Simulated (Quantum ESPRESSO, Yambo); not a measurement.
# TePb (Fm-3m): G0W0 with Yambo, start to end, part 3 of 3

How does a plane-wave GW calculation on TePb (Fm-3m) run from the first input to the gap?

Quantum ESPRESSO 7.5 and Yambo 5.3.0; PBE and many-body steps on it, plane waves. Known limits of the many-body steps: not at the basis limit; model gap, bands may invert with spin-orbit coupling; no spin-orbit coupling; coarse k mesh.

So far. Step 3 (Bands along the symmetry lines): The gap is 0.738 eV, as in the run before at this level. Step 4 (Empty states on the mesh, 4×4×4 mesh, 122 bands): On this mesh the gap is 0.738 eV.

## 6. Screening and self-energy, 4×4×4 mesh, 122 bands, screening to 149.7 eV

G0W0 replaces the xc potential by the self-energy, built once from these orbitals. Only a window of levels is corrected, while the sums run over the empty bands that the input names.

This step: G0W0 on PBE, plane waves, norm-conserving pseudopotentials.

Contents of gw1.in:

```
HF_and_locXC
gw0
dyson
ppa
em1d
rim_cut
RandQpts= 1000000
RandGvec= 1 RL
EXXRLvcs= 88 Ry
VXCRLvcs= 352 Ry
Chimod= "HARTREE"
% BndsRnXp
 1 | 122 |
%
NGsBlkXp= 11 Ry
% LongDrXp
 1 | 1 | 1 |
%
% GbndRnge
 1 | 122 |
%
DysSolver= "n"
ExtendOut
PPAPntXp= 27.21138 eV
% QPkrange
 1 | 8 | 19 | 27 |
%
```

The run is started by

```
OMP_NUM_THREADS=1 mpirun -n 4 yambo -F gw1.in -J gw1 -C gw1 > gw1.log
```

Output:

```text
 Yambo, version 5.3.0

 [02] CORE Variables Setup
 =========================

  [... cell, symmetries and grids as in the set-up ...]

  [02.05] Energies & Occupations
  ==============================

  [X] === General ===
  [X] Electronic Temperature                        :  0.000000  0.000000 [eV K]
  [X] Bosonic    Temperature                        :  0.000000  0.000000 [eV K]
  [X] Finite Temperature mode                       : no
  [X] El. density                                   :  0.68189E+24 [cm-3]
  [X] Fermi Level                                   :  10.58492 [eV]

  [X] === Gaps and Widths ===
  [X] Conduction Band Min                           :  0.737770 [eV]
  [X] Valence Band Max                              :  0.000000 [eV]
  [X] Filled Bands                                  :  23
  [X] Empty Bands                                   :   24  122
  [X] Direct Gap                                    :  0.737770 [eV]
  [X] Direct Gap localized at k                     :  3
  [X] Indirect Gap                                  :  0.737770 [eV]
  [X] Indirect Gap between kpts                     :  3  3
  [X] Last valence band width                       :  2.797112 [eV]
  [X] 1st conduction band width                     :  3.341498 [eV]

 [03] Transferred momenta grid and indexing
 ==========================================

 IBZ Q-points                                      :   8
 BZ  Q-points                                      :   64

 K/Q-points units:
 rlu = crystal or reduced units; cc = cartesian coordinates; iku = interal k-units

 Q [1]          [rlu]:  0.000000  0.000000  0.000000
 Q [2]          [rlu]:  0.12654E-17  0.12654E-17  0.25000
 Q [3]          [rlu]: -0.25308E-17 -0.25308E-17 -0.50000
 Q [4]          [rlu]:  0.72382E-17  0.25000      0.25000
 Q [5]          [rlu]:  0.11223E-16  0.25000      0.50000
 Q [6]          [rlu]: -0.25308E-17  0.25000     -0.25000
 Q [7]          [rlu]: -0.14476E-16 -0.50000     -0.50000
 Q [8]          [rlu]:  0.250000 -0.500000 -0.250000

 [04] Coloumb potential Random Integration (RIM)
 ===============================================

  [04.01] RIM initialization
  ==========================

  * Diagonal components only detected *

  8 x (sBL volume)        :  0.068110 [a.u.]
  sBZ random points       :  1000000
  Points outside the sBZ  :   7968281
  RL volume               :  0.544882 [a.u.]
  Integrated volume       :  0.547051 [a.u.]

  [04.02] RIM integrals
  =====================

  Gamma point sphere radius             :  0.074078 [a.u.]
  Points outside the sphere             :   800476
  [Int_sBZ(q=0) 1/q^2]*(Vol_sBZ)^(-1/3) =:  7.776341
                                 should be <:  7.795600

  Summary of Coulomb integrals for non-metallic bands |Q|[au] RIM/Bare

  Q [1] 0.100000E-4 0.997530 * Q [2] 0.222800 1.068455
  Q [4] 0.257267 1.068048 * Q [6] 0.363830 1.030576
  Q [5] 0.426629 1.023062 * Q [3] 0.445599 1.020719
  Q [7] 0.514534 1.016898 * Q [8] 0.575266 1.013869

 [05] Dipoles
 ============

  [05.01] Setup: observables and procedures
  =========================================

  [WARNING] [x,Vnl] slows the Dipoles computation. To neglect it rename the ns.kb_pp file

 [06] Dynamic Dielectric Matrix (PPA)
 ====================================

 [WR./gw1//ndb.pp]---------------------------------------------------------------
  Brillouin Zone Q/K grids (IBZ/BZ)                :    8   64    8   64
  RL vectors                                       :   7631 [WF]
  Coulomb cutoff potential                         : none
  Electronic Temperature                           :  0.000000 [K]
  Bosonic    Temperature                           :  0.000000 [K]
  PPA    diel. fun.  energies                      : Perdew, Burke & Ernzerhof(X)+Perdew, Burke & Ernzerhof(C)
  wavefunctions                                    : Perdew, Burke & Ernzerhof(X)+Perdew, Burke & Ernzerhof(C)
  Global Gauge                                     : length
  X matrix size                                    :  307
  X band range                                     :    1  122
  X e/h energy range                               : -1.000000 -1.000000 [eV]
  X Time ordering                                  : R
  X Hxc Kernel                                     : HARTREE
  X Drude frequency                                :  0.000000  0.000000
  X poles                                          :  100.0000 [o/o]
  RL vectors in the sum                            :   7631
  [r,Vnl] included                                 : yes
  Field direction                                  :  0.577350E-5  0.577350E-5  0.577350E-5
  BZ energy Double Grid                            : no
  BZ energy DbGd points                            : 0
  BZ Q point size factor                           : -1.000000
  X Optical Averaged directions                    : none

 [07] Local Exchange-Correlation + Non-Local Fock
 ================================================

 [VXC] Plane waves :   50701
 [EXS] Plane waves :   6423

 QP @ state[ 1 ] K range:   1   8
 QP @ state[ 1 ] b range:  19  27

 [xc] Functional : Perdew, Burke & Ernzerhof(X)+Perdew, Burke & Ernzerhof(C)
 [xc] LIBXC used to calculate xc functional
  PP Number of Atomic Species                      :  2
  NLCC RL compoments                               :   50701
  PP Number of Atomic Species                      :  2
  NLCC RL compoments                               :   50701

 [xc] E_xc :  -36.33992 [Ha]
      E_xc :  -72.67984 [Ry]

  Local XC kind (lXC) : Perdew, Burke & Ernzerhof(X)+Perdew, Burke & Ernzerhof(C)
  Non-Local XC kind (nlXC) : Hartree-Fock

  Corrections @ K [1] :  [eV]
 <19|nlXC|19> = -19.48504 -0.62415E-17 <19|lXC|19> = -12.91390 -0.37769E-15
 <20|nlXC|20> = -17.82674 -0.68947E-17 <20|lXC|20> = -15.32019 -0.94409E-16
 <21|nlXC|21> = -14.28355  0.81558E-17 <21|lXC|21> = -12.32322 -0.34169E-21
 <22|nlXC|22> = -14.28371 -0.94921E-17 <22|lXC|22> = -12.32322  0.18886E-15
 <23|nlXC|23> = -14.28360  0.10873E-16 <23|lXC|23> = -12.32322 -0.68980E-20
 <24|nlXC|24> = -7.103872  0.17941E-17 <24|lXC|24> = -11.61031 -0.94421E-16
 <25|nlXC|25> = -7.103704 -0.15257E-18 <25|lXC|25> = -11.61031 -0.24498E-18
 <26|nlXC|26> = -7.103499  0.78095E-19 <26|lXC|26> = -11.61031  0.37760E-15
 <27|nlXC|27> = -4.887729 -0.22081E-17 <27|lXC|27> = -9.147233 -0.65232E-20

  Corrections @ K [2] :  [eV]
 <19|nlXC|19> = -19.54102  0.11328E-16 <19|lXC|19> = -13.18727 -0.43597E-19
[...]
Corrections @ K [3] :  [eV]
[...]
Corrections @ K [4] :  [eV]
[...]
Corrections @ K [5] :  [eV]
[...]
[... 2 further k-points ...]
  Corrections @ K [8] :  [eV]
[...]
<23|nlXC|23> = -14.36149 -0.30491E-17 <23|lXC|23> = -13.09660  0.94418E-16
 <24|nlXC|24> = -7.680962 -0.47637E-17 <24|lXC|24> = -11.06424  0.10336E-16
 <25|nlXC|25> = -6.340007  0.31658E-19 <25|lXC|25> = -10.80933 -0.35402E-16
 <26|nlXC|26> = -6.339636 -0.29684E-17 <26|lXC|26> = -10.80933 -0.23562E-16
 <27|nlXC|27> = -6.077898 -0.99796E-18 <27|lXC|27> = -11.15325  0.59113E-16

  [07.01] Hartree-Fock occupations report
  =======================================

  [Hartree-Fock] === General ===
  [Hartree-Fock] Electronic Temperature             :  0.000000  0.000000 [eV K]
  [Hartree-Fock] Bosonic    Temperature             :  0.000000  0.000000 [eV K]
  [Hartree-Fock] Finite Temperature mode            : no
  [Hartree-Fock] El. density                        :  0.68189E+24 [cm-3]
  [Hartree-Fock] Fermi Level                        :  10.58492 [eV]

  [Hartree-Fock] === Gaps and Widths ===
  [Hartree-Fock] Conduction Band Min                :  3.863987 [eV]
  [Hartree-Fock] Valence Band Max                   : -0.779921 [eV]
  [Hartree-Fock] Filled Bands                       :  23
  [Hartree-Fock] Empty Bands                        :   24  122
  [Hartree-Fock] Direct Gap                         :  4.643908 [eV]
  [Hartree-Fock] Direct Gap localized at k          :  3
  [Hartree-Fock] Indirect Gap                       :  4.643908 [eV]
  [Hartree-Fock] Indirect Gap between kpts          :  3  3
  [Hartree-Fock] Last valence band width            :  4.634773 [eV]
  [Hartree-Fock] 1st conduction band width          :  4.721721 [eV]

 [08] Dyson equation: Newton solver
 ==================================

  [08.01] G0W0 (W PPA)
  ====================

  [  GW  ] Bands range     :    1  122
  [GW/PPA] G damping       :  0.100000 [eV]

  QP @ state[ 1 ] K range:   1   8
  QP @ state[ 1 ] b range:  19  27

   Sc/G bands                                       :    1  122
   Sc/G damping                                     :  0.100000 ev
   Sc bands terminator                              : no
   Sx RL components                                 :   6423

   QP @ state[ 1 ] K range                          :   1   8
   QP @ state[ 1 ] b range                          :  19  27
   GF energies kind                                 : Perdew, Burke & Ernzerhof(X)+Perdew, Burke & Ernzerhof(C)
   GF WF`s kind                                     : Perdew, Burke & Ernzerhof(X)+Perdew, Burke & Ernzerhof(C)
   Xs energies kind                                 : Perdew, Burke & Ernzerhof(X)+Perdew, Burke & Ernzerhof(C)
   Xs WF`s kind                                     : Perdew, Burke & Ernzerhof(X)+Perdew, Burke & Ernzerhof(C)

 [11] Game Over & Game summary
```

This step gave:

- G0W0 gap on the mesh: 0.8679 eV
- starting gap on the mesh: 0.7378 eV
- k of the valence top: 0, 0, -0.5
- k of the conduction bottom: 0, 0, -0.5
- least direct G0W0 gap on the computed points: 0.8679 eV
- Z at the valence top: 0.7980
- Z at the conduction bottom: 0.8069

The gap on the mesh goes from 0.74 eV to 0.87 eV, a correction of +0.13 eV.

Limits: finite bands, cutoff and mesh; model gap, bands may invert with spin-orbit coupling; no spin-orbit coupling; coarse k mesh. v1 is the top filled band, c1 the lowest empty one. Levels before and after the correction, in eV, zero at the valence-band top of each column:

```csv
,conduction bottom,valence top
Kohn-Sham,0.74,0.00
G0W0,0.87,0.00
```

```csv
,level,energy (eV)
Kohn-Sham,(0 0 -0.5) v4,-8.586
Kohn-Sham,(0 0 -0.5) v3-v2,-0.888
Kohn-Sham,(0 0 -0.5) v1,0.000
Kohn-Sham,(0 0 -0.5) c1,0.738
Kohn-Sham,(0 0 -0.5) c2-c3,1.276
Kohn-Sham,(0 0 -0.5) c4,8.390
G0W0,(0 0 -0.5) v4,-8.836
G0W0,(0 0 -0.5) v3-v2,-1.060
G0W0,(0 0 -0.5) v1,0.000
G0W0,(0 0 -0.5) c1,0.868
G0W0,(0 0 -0.5) c2-c3,1.421
G0W0,(0 0 -0.5) c4,8.505
```

## 7. Where the time went

Times are wall times on the hardware named with each run, good to a factor of about two.

```csv
step,time,memory (GiB)
ground state,18 s,0.39
bands along the symmetry lines,12 s,0.3
empty states on the mesh,20 s,0.5
```

## 8. Results

| Item | Value |
| --- | --- |
| PBE gap | 0.74 eV, direct |
| G0W0 gap on the mesh | 0.87 eV |
| GW settings | 4×4×4 mesh, 122 bands, screening to 149.7 eV, Godby-Needs plasmon pole |
| known limits | not at the basis limit; model gap, bands may invert with spin-orbit coupling; no spin-orbit coupling; coarse k mesh |

**Reading.** G0W0 moves the gap on the mesh from 0.74 eV to 0.87 eV (+0.13 eV), with Z of 0.80 and 0.81 at the edges. The dearest step here is «screening and self-energy». Against experiment, by G0W0@PBE: the direct gap of 0.87 eV lies +0.68 eV from the measured 0.19 eV (direct, 4 K, quoted 2017); the direct gap of 0.87 eV lies +0.55 eV from the measured 0.32 eV (direct, 300 K, quoted 2017); the gap of 0.87 eV lies +0.50 eV from the measured 0.37 eV (transport, 2015). An exciton line or allowed optical edge lies below the quasiparticle gap by the binding energy; a forbidden edge can push the onset above it. The calculation has static nuclei and no excitons; a measured gap holds zero-point and thermal motion, which in such lone-pair compounds can raise it as well as lower it. With atoms this heavy the missing spin-orbit coupling can matter too. Bands and cutoff are finite, so the gap is not at the basis limit. The miss can reach some tenths of an eV and take either sign; the mesh is an error of its own. The 4×4×4 mesh is coarse for this cell, which bears on the long-range parts of exchange and screening. Where an edge is built on 6p states of lead, bismuth or thallium, scalar-relativistic gaps usually stand too wide, by a few tenths to over one eV. With atoms this heavy and so narrow a gap, spin-orbit coupling can invert the bands. These scalar-relativistic gaps are then model values, not to be set against experiment, and a spin-orbit change taken from DFT can't simply be added.

[Paths, hosts, dates, memory and timing lines, banners, echoed tables and standing remarks are left out of the program output.]

[Logs are printed without paths, hosts, clocks, repeated set-up lines and the standing remarks that a program may print on its own settings, such as how far it seeks lower states.]

[Runs of the session that timed out or met a known fault of the program may be left out.]

[Hosts, paths, dates, database ids (printed as entryN), source tags and the programs' standing remarks are cut or masked in the printed files.]
